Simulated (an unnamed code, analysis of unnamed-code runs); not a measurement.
**A hop of O in YPO4 (I4_1/amd), charge +2**

How high is the barrier when O changes place in YPO4 (I4_1/amd)? The case: V_O hop (2.6 Å), charge +2, in a cell of 48 host atoms with 1 O taken out.

Main program and level: unnamed code; plane-wave PAW DFT, PBEsol; nudged elastic band between two relaxed defect structures at fixed charge in a uniform background.

## Step 1: The starting structure

The cell holds 47 atoms: 8 Y, 8 P and 31 O. Its edges and angles: a = 9.138 Å, b = 9.138 Å, c = 9.746 Å, α = 57.8°, β = 57.8°, γ = 64.5°. It derives from YPO4 (space group I4_1/amd). Nearest the centre at fractional (0.876, 0.375, 0.212): P12 at 0.85 Å, O36 at 1.28 Å, O43 at 2.14 Å, O27 at 2.14 Å, O31 at 2.95 Å, O47 at 2.96 Å, O35 at 3.02 Å, O20 at 3.03 Å. The cell carries charge +2.

Coordinates:

```xyz
47
Lattice="0.0000 6.8917 6.0014 6.8917 0.0000 6.0014 6.8917 6.8917 0.0000" Properties=species:S:1:pos:R:3 pbc="T T T"
Y     0.0000    0.0000    0.0000
Y     3.4458    3.4458    3.0007
Y     6.8917    6.8917    6.0014
Y    10.3375   10.3375    9.0021
Y    10.3375    6.8917    4.5010
Y     6.8917    3.4458    7.5017
Y     3.4458    6.8917    4.5010
Y     6.8917   10.3375    7.5017
P     6.8917    3.4458    4.5010
P    10.3375    6.8917    7.5017
P     6.8917   10.3375    4.5010
P     3.4458    6.8917    7.5017
P     3.4458    3.4458    0.0000
P     6.8917    6.8917    3.0007
P     3.4458    3.4458    6.0014
P     6.8917    6.8917    9.0021
O     6.8917    5.6828    2.0330
O    10.3375    9.1286    5.0337
O     6.8917    5.6828    8.0343
O     3.4458    9.1286    5.0337
O    11.5464    6.8917    6.5340
O     1.2089    3.4458    3.5333
O     8.1006   10.3375    9.5347
O     5.6828    3.4458    3.5333
O     9.1286    6.8917    6.5340
O    12.5744   10.3375    9.5347
O     2.2369    6.8917    6.5340
O    10.3375    4.6547    5.0337
O     6.8917    8.1006    2.0330
O     3.4458    4.6547    5.0337
O     6.8917    8.1006    8.0343
O     9.1286    3.4458    6.9691
O     5.6828    6.8917    3.9684
O     9.1286   10.3375    6.9691
O     5.6828    6.8917    9.9698
O     3.4458    1.2089    2.4680
O     6.8917    4.6547    5.4687
O    10.3375    8.1006    8.4694
O     6.8917   11.5464    5.4687
O     6.8917    2.2369    5.4687
O     3.4458    5.6828    2.4680
O     6.8917    9.1286    5.4687
O    10.3375   12.5744    8.4694
O     8.1006    6.8917    3.9684
O     4.6547    3.4458    6.9691
O     8.1006    6.8917    9.9698
O     4.6547   10.3375    6.9691
```

The cell's shortest repeat is 9.1 Å.

## Step 2: Relaxation of the start point, charge +2

A barrier is counted from a minimum, so both ends are relaxed first. Small random displacements break the symmetry of the ideal sites, so that the defect can distort if it gains by it. The charge of +2 is set by the electron count, and a uniform background keeps the cell neutral.

qp2_c48k1s.start/input.yaml

```yaml
crystal:
  lattice:
    - [0.0, 6.89167275, 6.00136915]
    - [6.89167275, 0.0, 6.00136915]
    - [6.89167275, 6.89167275, 0.0]
  atoms:
    - { symbol: "Y", position: [0.0, 0.0, 0.0] }
    - { symbol: "Y", position: [0.25, 0.25, 0.25] }
    - { symbol: "Y", position: [0.5, 0.5, 0.5] }
    - { symbol: "Y", position: [0.75, 0.75, 0.75] }
    - { symbol: "Y", position: [0.125, 0.625, 0.875] }
    - { symbol: "Y", position: [0.375, 0.875, 0.125] }
    - { symbol: "Y", position: [0.625, 0.125, 0.375] }
    - { symbol: "Y", position: [0.875, 0.375, 0.625] }
    - { symbol: P, position: [0.125, 0.625, 0.375] }
    - { symbol: P, position: [0.375, 0.875, 0.625] }
    - { symbol: P, position: [0.625, 0.125, 0.875] }
    - { symbol: P, position: [0.875, 0.375, 0.125] }
    - { symbol: P, position: [0.0, 0.0, 0.5] }
    - { symbol: P, position: [0.25, 0.25, 0.75] }
    - { symbol: P, position: [0.5, 0.5, 0.0] }
    - { symbol: P, position: [0.75, 0.75, 0.25] }
    - { symbol: O, position: [0.0816684, 0.25708388, 0.74291612] }
    - { symbol: O, position: [0.3316684, 0.50708388, 0.99291612] }
    - { symbol: O, position: [0.5816684, 0.75708388, 0.24291612] }
    - { symbol: O, position: [0.8316684, 0.00708388, 0.49291612] }
    - { symbol: O, position: [0.2066684, 0.88208388, 0.7933316] }
    - { symbol: O, position: [0.4566684, 0.13208388, 0.0433316] }
    - { symbol: O, position: [0.9566684, 0.63208388, 0.5433316] }
    - { symbol: O, position: [0.13208388, 0.4566684, 0.36791612] }
    - { symbol: O, position: [0.38208388, 0.7066684, 0.61791612] }
    - { symbol: O, position: [0.63208388, 0.9566684, 0.86791612] }
    - { symbol: O, position: [0.88208388, 0.2066684, 0.11791612] }
    - { symbol: O, position: [0.00708388, 0.8316684, 0.6683316] }
    - { symbol: O, position: [0.25708388, 0.0816684, 0.9183316] }
    - { symbol: O, position: [0.50708388, 0.3316684, 0.1683316] }
    - { symbol: O, position: [0.75708388, 0.5816684, 0.4183316] }
    - { symbol: O, position: [0.1683316, 0.99291612, 0.3316684] }
    - { symbol: O, position: [0.4183316, 0.24291612, 0.5816684] }
    - { symbol: O, position: [0.6683316, 0.49291612, 0.8316684] }
    - { symbol: O, position: [0.9183316, 0.74291612, 0.0816684] }
    - { symbol: O, position: [0.0433316, 0.36791612, 0.13208388] }
    - { symbol: O, position: [0.2933316, 0.61791612, 0.38208388] }
    - { symbol: O, position: [0.5433316, 0.86791612, 0.63208388] }
    - { symbol: O, position: [0.7933316, 0.11791612, 0.88208388] }
    - { symbol: O, position: [0.11791612, 0.7933316, 0.2066684] }
    - { symbol: O, position: [0.36791612, 0.0433316, 0.4566684] }
    - { symbol: O, position: [0.61791612, 0.2933316, 0.7066684] }
    - { symbol: O, position: [0.86791612, 0.5433316, 0.9566684] }
    - { symbol: O, position: [0.24291612, 0.4183316, 0.75708388] }
    - { symbol: O, position: [0.49291612, 0.6683316, 0.00708388] }
    - { symbol: O, position: [0.74291612, 0.9183316, 0.25708388] }
    - { symbol: O, position: [0.99291612, 0.1683316, 0.50708388] }
total_charge: 2
basis:
  ecutwfc: 420
  xc_grid: 2
hamiltonian:
  xc: pbesol
kpoints:
  mp_grid: { grid: [1, 1, 1], shift: [0.25, 0.25, 0.25] }
scf:
  occupations: { method: fixed }
  max_iter: 120
output:
  forces: true
relax:
  f_tol: 0.02
  max_steps: 70
  random_displacement: { amplitude: 0.03, seed: 1319 }
```

Started as:

```console
> dft run input.yaml --threads 8 --pin off --max-ram 14131MiB --backend cpu --events-out ev --progress --plain --runs-dir out
```

Numbers of over 12 decimals in the logs are rounded to 6 here.

What it wrote:

```text
[... repeated set-up lines and file paths are left out, and long positions are rounded to six places ...]
The last accepted step is kept in <dir> (removed where the run ends without a failure and the disk answers)
Engine: dft, aarch64-unknown-linux-gnu
Pseudopotentials: kind: paw
Pseudopotential: Y, paw, valence charge 11, recommended cutoff 420 eV (normal), Y.paw
Pseudopotential: P, paw, valence charge 5, recommended cutoff 420 eV (normal), P.paw
Pseudopotential: O, paw, valence charge 6, recommended cutoff 420 eV (normal), O.paw
Functional definition: PBEsol
  exchange = pbesol_x
  correlation = pbesol_c
Crystal: 47 atoms, lattice volume = 570.072 Å³
Basis set: ecut = 420 eV, 11153 PW (Γ), exchange–correlation on 128×128×144 points (8 copies of the dense FFT grid, shifted against one another)
Bands: 203, of which v1, the nominal top of the filled ones, is band 156 counted from 1 (155 counted from 0)
Symmetry: 1 space group operations
k-points: 1
Non-local potential: Y, projectors of the file, l = 0: 3, l = 1: 2, l = 2: 2, l = 3: 1
Non-local potential: P, projectors of the file, l = 0: 2, l = 1: 2, l = 2: 2
Non-local potential: O, projectors of the file, l = 0: 2, l = 1: 2, l = 2: 1
PAW form: soft (Blöchl's): semilocal exchange-correlation on the pseudo side does not see the compensation charge
PAW frozen core: Y, regenerated for the run's functional, and the local potential with it (the file was generated under x = pbe(κ = 0.804, μ = 0.219515), c = pbe(β = 0.066725))
PAW frozen core: P, regenerated for the run's functional, and the local potential with it (the file was generated under x = pbe(κ = 0.804, μ = 0.219515), c = pbe(β = 0.066725))
PAW frozen core: O, regenerated for the run's functional, and the local potential with it (the file was generated under x = pbe(κ = 0.804, μ = 0.219515), c = pbe(β = 0.066725))
PAW one-centre angular grid: Y, 590 points (default); XC on 64 Gauss nodes
PAW one-centre angular grid: P, 110 points (default); XC on 64 Gauss nodes
PAW one-centre angular grid: O, 110 points (default); XC on 64 Gauss nodes
Initial density: superposition of atomic densities (neutral atoms scaled as one to the charged cell's electrons: chi_scale 0, normalization atom), corrected by the library's trained network
Initial wavefunctions: pseudopotential atomic-orbital guess
Functional: x = pbesol(κ = 0.804, μ = 0.123457), c = pbesol(β = 0.046)
SCF iter   1: F=—  HF=-53748.760589 eV  |F-HF|=—  |Δ(HF+E_count)|=         —  Δρ=2.10e-2  dr2=7.74e0  ethr=1.77e-3  ⟨swp⟩=6.0  Hψ=791  notcnv=0  defer=44
preconditioner: auto → Resta (q_TF=auto, 2.468 Å⁻¹)  ε∞=3.6  [insulator: Δε(μ)=1.932 eV  Ē_g=16.460 eV  n_scr=152 (ndim 8)  ℏωp=26.8 eV  f_vac=0.036  ε∞_Penn≈3.6]
SCF iter   2: F=—  HF=-53746.651178 eV  |F-HF|=—  |Δ(HF+E_count)|=    2.11e0  Δρ=1.05e-2  dr2=1.72e0  ethr=1.77e-3  ⟨swp⟩=4.0  Hψ=326  notcnv=0  defer=45
SCF iter   3: F=—  HF=-53747.537670 eV  |F-HF|=—  |Δ(HF+E_count)|=   8.86e-1  Δρ=2.67e-2  dr2=8.93e0  ethr=5.50e-4  ⟨swp⟩=6.0  Hψ=292  notcnv=0  defer=42  recentre
automatic band count: iteration 3 solves 200 bands in place of 203: the levels show a gap, and the empty bands left out lie too high to hold charge; the band table lists the bands solved (type scf.n_extra_bands for more)
SCF iter   4: F=—  HF=-53746.641484 eV  |F-HF|=—  |Δ(HF+E_count)|=   8.96e-1  Δρ=1.31e-2  dr2=1.85e0  ethr=5.50e-4  ⟨swp⟩=4.0  Hψ=335  notcnv=0  defer=42
SCF iter   5: F=—  HF=-53746.405796 eV  |F-HF|=—  |Δ(HF+E_count)|=   2.36e-1  Δρ=7.42e-3  dr2=7.94e-1  ethr=5.50e-4  ⟨swp⟩=3.0  Hψ=211  notcnv=0  defer=42
SCF iter   6: F=—  HF=-53746.417930 eV  |F-HF|=—  |Δ(HF+E_count)|=   1.21e-2  Δρ=1.70e-2  dr2=3.95e0  ethr=2.54e-4  ⟨swp⟩=3.0  Hψ=164  notcnv=0  defer=42  recentre
SCF iter   7: F=—  HF=-53746.378155 eV  |F-HF|=—  |Δ(HF+E_count)|=   3.98e-2  Δρ=6.50e-3  dr2=5.71e-1  ethr=2.54e-4  ⟨swp⟩=3.0  Hψ=210  notcnv=0  defer=42
SCF iter   8: F=—  HF=-53746.359447 eV  |F-HF|=—  |Δ(HF+E_count)|=   1.87e-2  Δρ=3.70e-3  dr2=1.85e-1  ethr=1.83e-4  ⟨swp⟩=1.0  Hψ=160  notcnv=0  defer=42
SCF iter   9: F=—  HF=-53746.359782 eV  |F-HF|=—  |Δ(HF+E_count)|=   3.35e-4  Δρ=4.23e-3  dr2=2.47e-1  ethr=5.92e-5  ⟨swp⟩=1.0  Hψ=160  notcnv=0  defer=42
SCF iter  10: F=—  HF=-53746.354296 eV  |F-HF|=—  |Δ(HF+E_count)|=   5.49e-3  Δρ=7.18e-4  dr2=4.42e-3  ethr=5.92e-5  ⟨swp⟩=2.0  Hψ=163  notcnv=0  defer=41
SCF iter  11: F=—  HF=-53746.354749 eV  |F-HF|=—  |Δ(HF+E_count)|=   4.53e-4  Δρ=4.47e-4  dr2=1.35e-3  ethr=1.42e-6  ⟨swp⟩=2.0  Hψ=260  notcnv=0  defer=42
SCF iter  12: F=—  HF=-53746.354602 eV  |F-HF|=—  |Δ(HF+E_count)|=   1.48e-4  Δρ=2.36e-4  dr2=4.08e-4  ethr=4.32e-7  ⟨swp⟩=2.0  Hψ=222  notcnv=0  defer=42
SCF iter  13: F=—  HF=-53746.354580 eV  |F-HF|=—  |Δ(HF+E_count)|=   2.18e-5  Δρ=1.71e-4  dr2=2.61e-4  ethr=1.31e-7  ⟨swp⟩=2.0  Hψ=161  notcnv=0  defer=42
SCF iter  14: F=—  HF=-53746.354561 eV  |F-HF|=—  |Δ(HF+E_count)|=   1.88e-5  Δρ=4.28e-5  dr2=1.99e-5  ethr=8.35e-8  ⟨swp⟩=2.0  Hψ=175  notcnv=0  defer=42
SCF iter  15: F=—  HF=-53746.354561 eV  |F-HF|=—  |Δ(HF+E_count)|=   2.96e-7  Δρ=3.38e-5  dr2=1.37e-5  ethr=3.21e-9  ⟨swp⟩=5.0  Hψ=564  notcnv=0
SCF iter  16: F=-53746.354560 eV  HF=-53746.354561 eV  |F-HF|=1.06e-6  |Δ(HF+E_count)|=   7.74e-9  Δρ=1.21e-5  dr2=1.54e-6  ethr=3.21e-9  ⟨swp⟩=3.0  Hψ=361  notcnv=0
SCF 1 converged in 16 iterations: F = -53746.354560 eV  dr2 = 1.54e-6
  greatest PAW one-centre occupation: 0.993 electrons in one spin orbital (limit 2), on the Y atom at site 1 (counted from 0), in its partial waves of l = 0
relax step   1: F+E_penalty+E_count = -53746.35455973 eV  Δ(F+E_penalty+E_count) = +0.000e0 eV  max|allowed force component| = 3.325e0 eV/Å  Δτ_max = 0.0000 Å  (16 SCF iters, dr2 threshold 1.00e-5 eV, accepted)
[... the SCF cycles and remarks between the steps are left out from here to the last step ...]
relax step   2: F+E_penalty+E_count = -53747.57201986 eV  Δ(F+E_penalty+E_count) = -1.217e0 eV  max|allowed force component| = 4.473e0 eV/Å  Δτ_max = 0.1959 Å  (8 SCF iters, dr2 threshold 1.00e-4 eV, accepted)
relax step   3: F+E_penalty+E_count = -53748.32429010 eV  Δ(F+E_penalty+E_count) = -7.523e-1 eV  max|allowed force component| = 3.414e0 eV/Å  Δτ_max = 0.1911 Å  (6 SCF iters, dr2 threshold 1.00e-4 eV, accepted)
relax step   4: F+E_penalty+E_count = -53748.85553221 eV  Δ(F+E_penalty+E_count) = -5.312e-1 eV  max|allowed force component| = 1.210e0 eV/Å  Δτ_max = 0.1948 Å  (6 SCF iters, dr2 threshold 1.00e-4 eV, accepted)
relax step   5: F+E_penalty+E_count = -53749.08404625 eV  Δ(F+E_penalty+E_count) = -2.285e-1 eV  max|allowed force component| = 1.068e0 eV/Å  Δτ_max = 0.2000 Å  (6 SCF iters, dr2 threshold 1.00e-4 eV, accepted)
relax step   6: F+E_penalty+E_count = -53749.13613530 eV  Δ(F+E_penalty+E_count) = -5.209e-2 eV  max|allowed force component| = 5.495e-1 eV/Å  Δτ_max = 0.1061 Å  (6 SCF iters, dr2 threshold 1.00e-4 eV, accepted)
relax step   7: F+E_penalty+E_count = -53749.17151966 eV  Δ(F+E_penalty+E_count) = -3.538e-2 eV  max|allowed force component| = 3.158e-1 eV/Å  Δτ_max = 0.0391 Å  (5 SCF iters, dr2 threshold 7.99e-5 eV, accepted)
relax step   8: F+E_penalty+E_count = -53749.21401927 eV  Δ(F+E_penalty+E_count) = -4.250e-2 eV  max|allowed force component| = 3.955e-1 eV/Å  Δτ_max = 0.1097 Å  (6 SCF iters, dr2 threshold 2.64e-5 eV, accepted)
relax step   9: F+E_penalty+E_count = -53749.34591473 eV  Δ(F+E_penalty+E_count) = -1.319e-1 eV  max|allowed force component| = 7.914e-1 eV/Å  Δτ_max = 0.1955 Å  (6 SCF iters, dr2 threshold 5.17e-5 eV, accepted)
relax step  10: F+E_penalty+E_count = -53749.54357673 eV  Δ(F+E_penalty+E_count) = -1.977e-1 eV  max|allowed force component| = 8.091e-1 eV/Å  Δτ_max = 0.1194 Å  (6 SCF iters, dr2 threshold 1.00e-4 eV, accepted)
relax step  11: F+E_penalty+E_count = -53749.56595750 eV  Δ(F+E_penalty+E_count) = -2.238e-2 eV  max|allowed force component| = 2.044e0 eV/Å  Δτ_max = 0.1994 Å  (6 SCF iters, dr2 threshold 1.00e-4 eV, accepted)
relax step  12: F+E_penalty+E_count = -53749.69589908 eV  Δ(F+E_penalty+E_count) = -1.299e-1 eV  max|allowed force component| = 3.996e-1 eV/Å  Δτ_max = 0.0930 Å  (5 SCF iters, dr2 threshold 1.00e-4 eV, accepted)
relax step  13: F+E_penalty+E_count = -53749.71018889 eV  Δ(F+E_penalty+E_count) = -1.429e-2 eV  max|allowed force component| = 6.305e-2 eV/Å  Δτ_max = 0.0304 Å  (5 SCF iters, dr2 threshold 9.98e-6 eV, accepted)
relax step  14: F+E_penalty+E_count = -53749.71106180 eV  Δ(F+E_penalty+E_count) = -8.729e-4 eV  max|allowed force component| = 3.200e-2 eV/Å  Δτ_max = 0.0103 Å  (7 SCF iters, accepted)
relax step  15: F+E_penalty+E_count = -53749.71129368 eV  Δ(F+E_penalty+E_count) = -2.319e-4 eV  max|allowed force component| = 2.207e-2 eV/Å  Δτ_max = 0.0046 Å  (6 SCF iters, accepted)
SCF iter   1: F=—  HF=-53749.710504 eV  |F-HF|=—  |Δ(HF+E_count)|=         —  Δρ=2.45e-4  dr2=2.08e-4  ethr=9.03e-7  ⟨swp⟩=3.0  Hψ=367  notcnv=0  defer=42
automatic band count: iteration 1 solves 200 bands in place of 203: the levels show a gap, and the empty bands left out lie too high to hold charge; the band table lists the bands solved (type scf.n_extra_bands for more)
SCF iter   2: F=—  HF=-53749.710456 eV  |F-HF|=—  |Δ(HF+E_count)|=   4.80e-5  Δρ=1.27e-4  dr2=4.95e-5  ethr=6.67e-8  ⟨swp⟩=2.0  Hψ=270  notcnv=0  defer=42
SCF iter   3: F=—  HF=-53749.711346 eV  |F-HF|=—  |Δ(HF+E_count)|=   8.90e-4  Δρ=5.08e-5  dr2=1.11e-5  ethr=1.59e-8  ⟨swp⟩=2.0  Hψ=311  notcnv=0  defer=42
SCF iter   4: F=—  HF=-53749.711344 eV  |F-HF|=—  |Δ(HF+E_count)|=   2.41e-6  Δρ=9.96e-6  dr2=3.82e-7  ethr=3.54e-9  ⟨swp⟩=2.0  Hψ=281  notcnv=0  defer=42
SCF iter   5: F=-53749.711344 eV  HF=-53749.711344 eV  |F-HF|=4.61e-9  |Δ(HF+E_count)|=   8.67e-8  Δρ=2.66e-6  dr2=3.55e-8  ethr=3.21e-11  ⟨swp⟩=5.0  Hψ=636  notcnv=0
SCF 16 converged in 5 iterations: F = -53749.711344 eV  dr2 = 3.55e-8
relax step  16: F+E_penalty+E_count = -53749.71134374 eV  Δ(F+E_penalty+E_count) = -5.007e-5 eV  max|allowed force component| = 9.075e-3 eV/Å  Δτ_max = 0.0025 Å  (5 SCF iters, accepted)
SCF converged after 5 iterations
Free energy (F): -53749.711344 eV
Harris-Foulkes:  -53749.711344 eV  (|F-HF|=4.61e-9)
Internal energy: -53749.711344 eV  (E = F + TS)
E sigma→0 (E₀):  -53749.711344 eV
Fermi energy:    6.574336 eV
--- Per-component energies (eV) ---
  E_band       = -1240.849860
  E_kinetic    = 8543.780209
  E_local      = -17316.018581  (includes V_loc(G=0)·N_el)
  E_nonlocal   = 2147.901169
  E_hartree    = 6000.723848
  E_xc         = -4142.910523
  E_vxc        = -4998.612546  (∫ρ·V_xc dr)
  E_paw        = -31354.686417  (= ΣΔE_a)
  E_vpaw       = -1619.425315  (= ΣTr[D̂ρ^β])
  E_aug_tail   = 0.077562  (compensation charges beyond the density's cutoff)
  E_ewald      = -17631.231487
  E_core_change = 2.652876  (= ΣΔE_core)
  E_smearing   = -0.000000  (= −TS)
  E_closure    = -0.000000  (closes the sum)
  E_deformation_potential = 32.496198  (in the stress; not in F)
  Σ components = -53749.711344   (vs F -53749.711344, Δ=0.00e0)
--- Forces (eV/Å), atoms counted from 1 ---
  atom   1  Y     -0.00768345     0.00118144    -0.00112830
  atom   2  Y     -0.00907534     0.00380984    -0.00104796
  [... 2 atoms left out ...]
  atom   5  Y      0.00247615    -0.00141744     0.00190294
  [... 1 atom left out ...]
  atom   7  Y      0.00294206    -0.00294774     0.00087247
  [... 4 atoms left out ...]
  atom  12  P     -0.00418126    -0.00525724    -0.00437071
  [... 7 atoms left out ...]
  atom  20  O     -0.00009040    -0.00082009    -0.00033889
  [... 6 atoms left out ...]
  atom  27  O      0.00306323     0.00041751    -0.00038840
  [... 3 atoms left out ...]
  atom  31  O      0.00048028     0.00048272     0.00239829
  [... 3 atoms left out ...]
  atom  35  O      0.00068231    -0.00089078    -0.00174702
  atom  36  O      0.00134666     0.00327203     0.00247171
  [... 6 atoms left out ...]
  atom  43  O     -0.00102706     0.00098114    -0.00137466
  [... 3 atoms left out ...]
  atom  47  O     -0.00077606     0.00107806     0.00263803
  max |Σ_I F_I| component: 5.65e-5 eV/Å
--- Relaxed structure (16 steps of the walk, 16 accepted, 0 SCFs on fresh bases) ---
  F+E_penalty+E_count = -53749.71134374 eV   max|allowed force component| = 9.075e-3 eV/Å
  atoms:
    - { symbol: Y, position: [-0.002359, -0.012402, 0.002804] }
    - { symbol: Y, position: [0.250053, 0.255152, 0.252883] }
    [... 2 atoms left out ...]
    - { symbol: Y, position: [0.124184, 0.647150, 0.875480] }
    [... 1 atom left out ...]
    - { symbol: Y, position: [0.631712, 0.113684, 0.368068] }
    [... 4 atoms left out ...]
    - { symbol: P, position: [0.983733, 0.363704, 0.016339] }
    [... 7 atoms left out ...]
    - { symbol: O, position: [0.825735, 0.022406, 0.486787] }
    [... 6 atoms left out ...]
    - { symbol: O, position: [0.901375, 0.208048, 0.098899] }
    [... 3 atoms left out ...]
    - { symbol: O, position: [0.756004, 0.571947, 0.417270] }
    [... 3 atoms left out ...]
    - { symbol: O, position: [0.916695, 0.739882, 0.083087] }
    - { symbol: O, position: [0.054337, 0.369906, 0.122528] }
    [... 6 atoms left out ...]
    - { symbol: O, position: [0.877261, 0.546486, 0.945692] }
    [... 3 atoms left out ...]
    - { symbol: O, position: [0.987986, 0.178649, 0.503219] }
```

Elapsed: 42 s, on 8 threads of Arm Neoverse V2, shared host; peak memory 0.95 GiB; 4.8 min of CPU time.

Relaxation path:

```
step  energy less that of the first step (eV)  largest force component (eV/Å)
   1                                   0.0000                          3.3251
   2                                  -1.2175                          4.4729
   3                                  -1.9697                          3.4144
   4                                  -2.5010                          1.2104
   5                                  -2.7295                          1.0683
   6                                  -2.7816                          0.5495
   7                                  -2.8170                          0.3158
   8                                  -2.8595                          0.3955
   9                                  -2.9914                          0.7914
  10                                  -3.1890                          0.8091
  11                                  -3.2114                          2.0440
  12                                  -3.3413                          0.3996
  13                                  -3.3556                          0.0630
  14                                  -3.3565                          0.0320
  15                                  -3.3567                          0.0221
  16                                  -3.3568                          0.0091
```

The atoms that moved most (Å, from the sites as typed, ahead of the random displacement, the mean shift of all atoms taken out):

| atom | dx | dy | dz | length |
| --- | --- | --- | --- | --- |
| P12 | -0.825 | 0.000 | 0.587 | 1.012 |
| O44 | 0.197 | 0.000 | -0.658 | 0.687 |
| O17 | -0.235 | -0.014 | -0.111 | 0.260 |
| O29 | -0.233 | 0.017 | -0.108 | 0.257 |
| P14 | -0.158 | 0.000 | -0.175 | 0.236 |
| Y5 | 0.158 | -0.003 | 0.130 | 0.205 |
| O33 | 0.159 | -0.001 | 0.096 | 0.186 |
| O27 | -0.120 | 0.001 | 0.126 | 0.174 |

Neighbours of O36 at the end:

| atom | distance (Å) |
| --- | --- |
| P12 | 1.516 |
| Y2 | 2.302 |
| Y5 | 2.424 |
| O43 | 2.439 |
| O44 | 2.454 |
| O27 | 2.586 |
| O18 | 2.735 |
| O32 | 2.908 |
| O35 | 2.936 |
| O47 | 2.964 |

Among the atoms that came to bonding distance: O44–P12 1.72 Å (from 3.33).

Numbers from this step:

```yaml
free_energy: -53749.7113 eV
r_m_s_move_of_the_farther_half_of_the_atoms: 0.09457 Å
largest_move_from_the_ideal_geometry_of_this_structure_a_common_shift_of_the_far_atoms_taken_out: 1.043 Å
```

The relaxation gained 3.357 eV and ended with a largest force component of 0.0091 eV/Å.

[end of part 1 of 4]

[Logs are printed without paths, hosts, clocks, repeated set-up lines and the standing remarks that a program may print on its own settings, such as how far it seeks lower states.]

[Hosts, paths, dates, database ids (printed as entryN), source tags and the programs' standing remarks are cut or masked in the printed files.]
